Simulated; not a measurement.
# Lattice dynamics of Li2S (P6_3/mmc), part 3 of 3

Aim: the vibrations of Li2S (P6_3/mmc), their spectra, and whether the structure is stable.

DFT LDA, scalar-relativistic, plane waves, PAW.

So far. Step 3 (Tight relaxation): The largest force component left is 0.53 meV/Å and the pressure is 0.000 GPa, within the tolerances set. The cell now holds 14.60 Å³/atom. The relaxed cell has a = 3.817, c = 6.943 Å (conventional setting).

## Step 4: Modes at Γ

The zone centre is the only wavevector solved here; it holds the modes that light can see, as far as symmetry allows. The response to a homogeneous field gives the Born charges and the dielectric tensor, and its change with displacement the Raman tensors.

input.yaml

```yaml
crystal:
  lattice:
    - [3.8169284002, 0.0, 0.0]
    - [-1.9084642001, 3.305556959, 0.0]
    - [0.0, 0.0, 6.9425495317]
  atoms:
    - { symbol: Li, position: [0.6666666667, 0.3333333333, 0.0923267097] }
    - { symbol: Li, position: [0.6666666667, 0.3333333333, 0.4076732903] }
    - { symbol: Li, position: [0.3333333333, 0.6666666667, 0.9076732903] }
    - { symbol: Li, position: [0.3333333333, 0.6666666667, 0.5923267097] }
    - { symbol: S, position: [0.3333333333, 0.6666666667, 0.25] }
    - { symbol: S, position: [0.6666666667, 0.3333333333, 0.75] }
kpoints:
  mp_grid: { grid: [6, 6, 4] }
hamiltonian:
  xc: lda
scf:
  occupations: { method: fixed }
output:
  eigenvalues: true
phonons:
  method: dfpt
  dielectric: true
  rigid_motions: translations
  raman: true
```

Started as:

```
dft run input.yaml --threads 4 --pin off --max-ram 7168MiB --backend cpu --events-out ev --progress --plain --runs-dir out
```

Numbers of over 12 decimals in the logs are rounded to 6 here.

Log:

```text
[...]
Crystal: 6 atoms, lattice volume = 87.595 Å³
Basis set: ecut = 420 eV, 1727 PW (Γ), exchange–correlation on 54×54×96 points (8 copies of the dense FFT grid, shifted against one another)
Bands: 18, of which v1, the nominal top of the filled ones, is band 12 counted from 1 (11 counted from 0)
Symmetry: 24 space group operations
k-points: 47 of 144 (irreducible under 2 space group operations, time reversal used)
[...]
SCF iter   1: F=—  HF=-2553.071632 eV  |F-HF|=—  |Δ(HF+E_count)|=         —  Δρ=6.19e-3  dr2=2.08e-2  ethr=1.77e-3  ⟨swp⟩=5.2  Hψ=3720  notcnv=0  defer=145
[...]
SCF iter   8: F=-2553.047778 eV  HF=-2553.047778 eV  |F-HF|=1.36e-12  |Δ(HF+E_count)|=  1.92e-10  Δρ=6.78e-8  dr2=2.69e-12  ethr=1.00e-12  ⟨swp⟩=10.3  Hψ=4830  notcnv=0
SCF 1 converged in 8 iterations: F = -2553.047778 eV  dr2 = 2.69e-12
[...]
DFPT response loops at Γ: preconditioner auto → Resta (q_TF=auto, 2.199 Å⁻¹)  ε∞=4.7 (no band partly filled); β = 1.00, the filter's whole step (`scf.mixing.beta` (0.50) is not read by the response loops at its default; to damp them type it under 1.00, their step now; it binds the ground state too); Broyden in place of MSR1
── the response to a field inside a basis, on 10×10×6 k-points: an SCF that follows is theirs, and a resumed run solves both again ──
Bands: 13, of which v1, the nominal top of the filled ones, is band 12 counted from 1 (11 counted from 0)
k-points: 90
[...]
Eigensolver: Dense (90 Hₖ)
SCF iter   1: F=—  HF=-2553.046576 eV  |F-HF|=—  |Δ(HF+E_count)|=         —  Δρ=9.46e-5  dr2=1.52e-6  ethr=1.00e-1
[...]
SCF iter   5: F=-2553.046577 eV  HF=-2553.046577 eV  |F-HF|=2.73e-12  |Δ(HF+E_count)|=  2.35e-10  Δρ=8.77e-8  dr2=9.90e-12  ethr=1.99e-12
SCF 1 converged in 5 iterations: F = -2553.046577 eV  dr2 = 9.90e-12
[...]
SCF converged after 8 iterations
Free energy (F): -2553.047778 eV
[...]
Internal energy: -2553.047778 eV  (E = F + TS)
E sigma→0 (E₀):  -2553.047778 eV
Fermi energy:    2.948695 eV
[...]
--- Band table (eV; the first three rows and the last of 47) ---
  k-point 0: bands = [... 8 lower, 2.4187, 2.4187, 2.9487, 2.9487, 6.5024, 7.9112, 8.8002, 9.8928, ... 2 higher]
  k-point 1: bands = [... 8 lower, 2.4893, 2.4893, 2.8632, 2.8632, 7.2357, 8.1081, 8.6008, 9.6690, ... 2 higher]
  k-point 2: bands = [... 8 lower, 2.6688, 2.6688, 2.6688, 2.6688, 8.1438, 8.1438, 9.2108, 9.2108, ... 2 higher]
  k-point 46: bands = [... 8 lower, 0.6953, 1.1029, 1.2802, 1.6471, 6.7237, 7.8325, 8.9182, 9.9655, ... 2 higher]
--- Phonons (Γ-DFPT): 4 representative perturbations + reference, on 47 of 144 k-points (Σ response iterations 12) ---
  k mesh reduced under 2 symmetry operations, with k and −k counted as one. Each operation leaves every solved perturbation unchanged. A smaller set is not considered because the run solves the response to a homogeneous field
  ASR residual: 2.800e-5 → 0.000e0 eV/Å²; symmetrization residual: 4.147e-7 eV/Å²
  ASR residual per site (eV/Å²): 1.17e-5 1.17e-5 1.17e-5 1.17e-5 2.80e-5 2.80e-5
  Γ frequencies (cm⁻¹): 0.00 0.00 0.00 147.27 147.27 202.96 202.96 281.78 316.14 316.14 329.13 329.13 381.10 382.14 382.14 389.16 566.49 606.94
  ε∞ (high-frequency dielectric tensor):
        4.016677     0.000000     0.000000
        0.000000     4.016677     0.000000
        0.000000     0.000000     4.186374
  ε⁰ (static dielectric tensor: ions relaxed, cell fixed):
        7.412329     0.000000     0.000000
        0.000000     7.412329    -0.000000
        0.000000    -0.000000     7.556779
  ε⁰ − ε∞ (ionic part):
        3.395652     0.000000     0.000000
        0.000000     3.395652    -0.000000
        0.000000    -0.000000     3.370405
  softest optical mode at Γ: 147.27 cm⁻¹; the repairs (sum rule, projections) moved no ω² at Γ by more than (0.87 cm⁻¹)²
  Born effective charges Z* (e; rows j = field, columns β = displacement):
    site 0:
         0.85527   -0.00000    0.00000
        -0.00000    0.85527    0.00000
         0.00000    0.00000    1.02719
    site 1:
         0.85527    0.00000    0.00000
        -0.00000    0.85527    0.00000
         0.00000    0.00000    1.02719
    site 2:
         0.85527    0.00000    0.00000
        -0.00000    0.85527    0.00000
         0.00000    0.00000    1.02719
    site 3:
         0.85527    0.00000    0.00000
        -0.00000    0.85527    0.00000
         0.00000    0.00000    1.02719
    site 4:
        -1.71055   -0.00000   -0.00000
         0.00000   -1.71055   -0.00000
        -0.00000   -0.00000   -2.05437
    site 5:
        -1.71055   -0.00000   -0.00000
        -0.00000   -1.71055   -0.00000
        -0.00000   -0.00000   -2.05437
  Z* charge neutrality: 5.372e-4 e pre-enforcement
  solved inside a basis spanned on kpoints, on 10×10×6 k-points transformed towards the longest dipole: ε∞ is read to err by 1.0e-2, Z* by 7.1e-3 e (field_mesh: kpoints solves on kpoints); Z* is corrected for what the basis lacks
  Raman tensors (in the event stream and the table raman_tensors.tsv): an entry may err by 1.8e-3 Å², one of the second-order susceptibility by 6.1e-21 pm/V (basis, points and sum rule); their sum over the sites missed zero by 8.882e-16 Å² ahead of its enforcement
  optical modes at Γ without the LO–TO term, one row a degenerate level:
      ω (cm⁻¹)  modes    IR ((D/Å)²/amu)  static Raman (Å⁴/amu)  depolarisation
        147.27      2             0.0000                 0.2748           0.750
        202.96      2             0.0000                 0.0000               —
        281.78      1             0.0000                 0.0000               —
        316.14      2            27.8760                 0.0000               —
        329.13      2             0.0000                27.2045           0.750
        381.10      1            20.1043                 0.0000               —
        382.14      2             0.0000                36.0586           0.750
        389.16      1             0.0000                 0.0000               —
        566.49      1             0.0000                38.8793           0.090
        606.94      1             0.0000                 0.0000               —
  optical modes at Γ + LO–TO along q̂ = [1.0000, 0.0000, 0.0000]:
      ω (cm⁻¹)  modes    IR ((D/Å)²/amu)  static Raman (Å⁴/amu)  depolarisation
        147.27      2             0.0000                 0.2748           0.750
        202.96      2             0.0000                 0.0000               —
        281.78      1             0.0000                 0.0000               —
        316.14      1            13.9380                 0.0000               —
        329.13      2             0.0000                27.2045           0.750
        381.10      1            20.1043                 0.0000               —
        382.14      2             0.0000                36.0586           0.750
        389.16      1             0.0000                 0.0000               —
        429.46      1            13.9380                 0.0000               —
        566.49      1             0.0000                38.8793           0.090
        606.94      1             0.0000                 0.0000               —
  optical modes at Γ + LO–TO along q̂ = [0.0000, 1.0000, 0.0000]:
      ω (cm⁻¹)  modes    IR ((D/Å)²/amu)  static Raman (Å⁴/amu)  depolarisation
        147.27      2             0.0000                 0.2748           0.750
        202.96      2             0.0000                 0.0000               —
        281.78      1             0.0000                 0.0000               —
        316.14      1            13.9380                 0.0000               —
        329.13      2             0.0000                27.2045           0.750
        381.10      1            20.1043                 0.0000               —
        382.14      2             0.0000                36.0586           0.750
        389.16      1             0.0000                 0.0000               —
        429.46      1            13.9380                 0.0000               —
        566.49      1             0.0000                38.8793           0.090
        606.94      1             0.0000                 0.0000               —
  optical modes at Γ + LO–TO along q̂ = [0.0000, 0.0000, 1.0000]:
      ω (cm⁻¹)  modes    IR ((D/Å)²/amu)  static Raman (Å⁴/amu)  depolarisation
        147.27      2             0.0000                 0.2748           0.750
        202.96      2             0.0000                 0.0000               —
        281.78      1             0.0000                 0.0000               —
        316.14      2            27.8760                 0.0000               —
        329.13      2             0.0000                27.2045           0.750
        382.14      2             0.0000                36.0586           0.750
        389.16      1             0.0000                 0.0000               —
        512.03      1            20.1043                 0.0000               —
        566.49      1             0.0000                38.8793           0.090
        606.94      1             0.0000                 0.0000               —
```

Run time: 4.5 min. Hardware: 4 threads of Arm Neoverse N1, shared host; peak memory 1.3 GiB; 18 min of CPU time.

The column dr2 measures how far the density is from self-consistency, as an energy; F and HF (Harris–Foulkes) agree once it is small.

Numbers from this step:

```
sum-rule residual before enforcement                    : 2.80e-5 eV/Å²
miss of the charge sum rule                             : 5.37e-4 e
estimated error of the dielectric tensor                : 0.01001
estimated error of the Born charges                     : 0.007145 e
point group                                             : 6/mmm
highest optical mode at the zone centre (no LO-TO term) : 606.9 cm⁻¹
lowest optical zone-centre mode                         : 147.3 cm⁻¹
mean high-frequency dielectric constant                 : 4.073
largest Born charge (third of the trace)                : -1.825 e
mean static dielectric constant                         : 7.460
top of the zone-centre spectrum with the field          : 606.9 cm⁻¹
```

Without the LO-TO term. Patterns of degenerate modes are one choice out of their space. The modes at Γ (shares of kinetic energy by element, %):

```
mode  frequency (cm⁻¹)  symmetry  Li %  S %
   1               0.0  acoustic    30   70
   2               0.0  acoustic    30   70
   3               0.0  acoustic    30   70
   4             147.3       E2g     7   93
   5             147.3       E2g     7   93
   6             203.0       E2u   100    0
   7             203.0       E2u   100    0
   8             281.8       B1g     0  100
   9             316.1       E1u    70   30
  10             316.1       E1u    70   30
  11             329.1       E1g   100    0
  12             329.1       E1g   100    0
  13             381.1       A2u    70   30
  14             382.1       E2g    93    7
  15             382.1       E2g    93    7
  16             389.2       B1g   100    0
  17             566.5       A1g   100    0
  18             606.9       B2u   100    0
```

Displacements in mode 5 (147.3 cm⁻¹), the largest set to 1:
```
Li1 -0.07 -0.43  0.00
Li2 -0.07 -0.43  0.00
Li3  0.07  0.43  0.00
Li4  0.07  0.43  0.00
S5  -0.16 -1.00  0.00
S6   0.16  1.00  0.00
```

Displacements in mode 14 (382.1 cm⁻¹), the largest set to 1:
```
Li1  0.00  1.00  0.00
Li2  0.00  1.00  0.00
Li3  0.00 -1.00  0.00
Li4  0.00 -1.00  0.00
S5   0.00 -0.18  0.00
S6   0.00  0.18  0.00
```

Optical modes at the zone centre, without and with the macroscopic field of the longitudinal modes; each column is sorted by frequency, so a row need not hold one and the same mode. Modes with and without the field, by row:

```
rank among optical modes  no field (cm⁻¹)  q along (1, 0, 0) (cm⁻¹)  q along (0, 0, 1) (cm⁻¹)
                       1            147.3                     147.3                     147.3
                       2            147.3                     147.3                     147.3
                       3              203                       203                       203
                       4              203                       203                       203
                       5            281.8                     281.8                     281.8
                       6            316.1                     316.1                     316.1
                       7            316.1                     329.1                     316.1
                       8            329.1                     329.1                     329.1
                       9            329.1                     381.1                     329.1
                      10            381.1                     382.1                     382.1
                      11            382.1                     382.1                     382.1
                      12            382.1                     389.2                     389.2
                      13            389.2                     429.5                       512
                      14            566.5                     566.5                     566.5
                      15            606.9                     606.9                     606.9
```

Born charge (rows field, columns displacement) (e), principal values of the symmetric part by kind of site:

```
atom  atoms with these values    low  middle   high   mean
 Li1                        4   0.86    0.86   1.03   0.91
  S5                        2  -2.05   -1.71  -1.71  -1.83
```

In full for S5:

```
-1.71  0.00  0.00
 0.00 -1.71  0.00
 0.00  0.00 -2.05
```

High-frequency dielectric tensor:

```
4.02 0.00 0.00
0.00 4.02 0.00
0.00 0.00 4.19
```

Static dielectric tensor (ions relaxed, fixed cell):

```
7.41 0.00 0.00
0.00 7.41 0.00
0.00 0.00 7.56
```

Transverse modes. Infrared lines, with heights relative to the strongest:

```
position (cm⁻¹)  relative intensity
            147                 0.0
            203                 0.0
            282                 0.0
            316                 100
            329                 0.0
            381                  72
            382                 0.0
            389                 0.0
            566                 0.0
            607                 0.0
```

Activity x (w_L - w)^4 (n + 1)/w, 532 nm, 300 K; modes without the macroscopic field alone. Lines of the Raman spectrum (strongest = 100):

```
position (cm⁻¹)  relative intensity
            147                 3.5
            203                 0.0
            282                 0.0
            316                 0.0
            329                  94
            381                 0.0
            382                 100
            389                 0.0
            566                  63
            607                 0.0
```

Before it was imposed, the acoustic sum rule was missed by 2.8e-5 eV/Å² and the charge sum rule by 5.4e-4 e. Small misses are needed for a sound result but don't prove that mesh and cutoff are converged. The lowest optical mode is real, 147 cm⁻¹.

## Step 5: Another isotope, element Li, natural mass 6.94 amu

An isotope changes the mass and not the force constants, so no new electronic calculation is needed; the shifts show which modes move this element.

The same force constants with the mass of Li changed from 6.940 to 6.015 u (phonopy, no LO-TO term). Both lists are sorted by frequency; levels can cross, so a row need not hold one and the same mode. Modes under 3 cm⁻¹ are left out. Isotope shifts, by row:

```
    q  rank  natural mass (cm⁻¹)  changed mass (cm⁻¹)
0 0 0     4                147.3                  148
0 0 0     5                147.3                  148
0 0 0     6                  203                  218
0 0 0     7                  203                  218
0 0 0     8                281.8                281.8
0 0 0     9                316.1                332.7
0 0 0    10                316.1                332.7
0 0 0    11                329.1                353.5
0 0 0    12                329.1                353.5
0 0 0    13                381.1                  401
0 0 0    14                382.1                408.5
0 0 0    15                382.1                408.5
0 0 0    16                389.2                  418
0 0 0    17                566.5                608.5
0 0 0    18                606.9                651.9
```

A mode of this element alone would shift by +7.41 %. The highest zone-centre frequency without the field goes from 606.9 to 651.9 cm⁻¹ (+7.4 %). The product of the frequency ratios over all optical modes at Γ is 2.218; the product rule, (m/m′)^(3k/2) (M′/M)^(3/2) with k = 4 such atoms and M the mass of the cell, gives 2.218.

## Step 6: Another isotope, element S, natural mass 32.06 amu

The same for S, from 32.06 to 33.97 u.

The same force constants with the mass of S changed from 32.060 to 33.968 u (phonopy, no LO-TO term). Both lists are sorted by frequency; levels can cross, so a row need not hold one and the same mode. Modes under 3 cm⁻¹ are left out. Isotope shifts, by row:

```
    q  rank  natural mass (cm⁻¹)  changed mass (cm⁻¹)
0 0 0     4                147.3                143.4
0 0 0     5                147.3                143.4
0 0 0     6                  203                  203
0 0 0     7                  203                  203
0 0 0     8                281.8                273.8
0 0 0     9                316.1                313.4
0 0 0    10                316.1                313.4
0 0 0    11                329.1                329.1
0 0 0    12                329.1                329.1
0 0 0    13                381.1                377.9
0 0 0    14                382.1                381.4
0 0 0    15                382.1                381.4
0 0 0    16                389.2                389.2
0 0 0    17                566.5                566.5
0 0 0    18                606.9                606.9
```

A mode of this element alone would shift by -2.85 %. The highest zone-centre frequency without the field goes from 606.9 to 606.9 cm⁻¹ (+0.0 %). The product of the frequency ratios over all optical modes at Γ is 0.894; the product rule, (m/m′)^(3k/2) (M′/M)^(3/2) with k = 2 such atoms and M the mass of the cell, gives 0.894.

## Step 7: Summary of results

```
space group after relaxation (within 0.01 Å)            : P6_3/mmc
volume per atom                                         : 14.6 Å³
gap on the k-mesh                                       : 2.77 eV
highest optical mode at the zone centre (no LO-TO term) : 607 cm⁻¹
top of the zone-centre spectrum with the field          : 607 cm⁻¹
lowest optical zone-centre mode                         : 147 cm⁻¹
mean high-frequency dielectric constant                 : 4.07
mean static dielectric constant                         : 7.46
largest Born charge (third of the trace)                : -1.83 e
imaginary modes at Γ (the only wavevector solved)       : none
```

In words: The structure is stable against zone-centre distortions, since no mode there is imaginary; runs at other wavevectors are not part of this account. Without the field, the optical modes at Γ span 147 to 607 cm⁻¹. The dispersion is not part of this account. The highest mode in this list at Γ, 606.9 cm⁻¹, is mostly motion of Li (100 % of the kinetic energy). The macroscopic field leaves the top of the zone-centre spectrum where it is. Lattice motion raises the mean dielectric constant from 4.073 to 7.460. The strongest infrared line is at 316 cm⁻¹. Averaged over orientations, the strongest Raman line at 532 nm and 300 K is at 382 cm⁻¹. These are harmonic frequencies at zero temperature: anharmonic shifts, linewidths and thermal expansion are left out.

[Logs are printed without paths, hosts, clocks, repeated set-up lines and the standing remarks that a program may print on its own settings, such as how far it seeks lower states.]

[Hosts, paths, dates, database ids (printed as entryN), source tags and the programs' standing remarks are cut or masked in the printed files.]
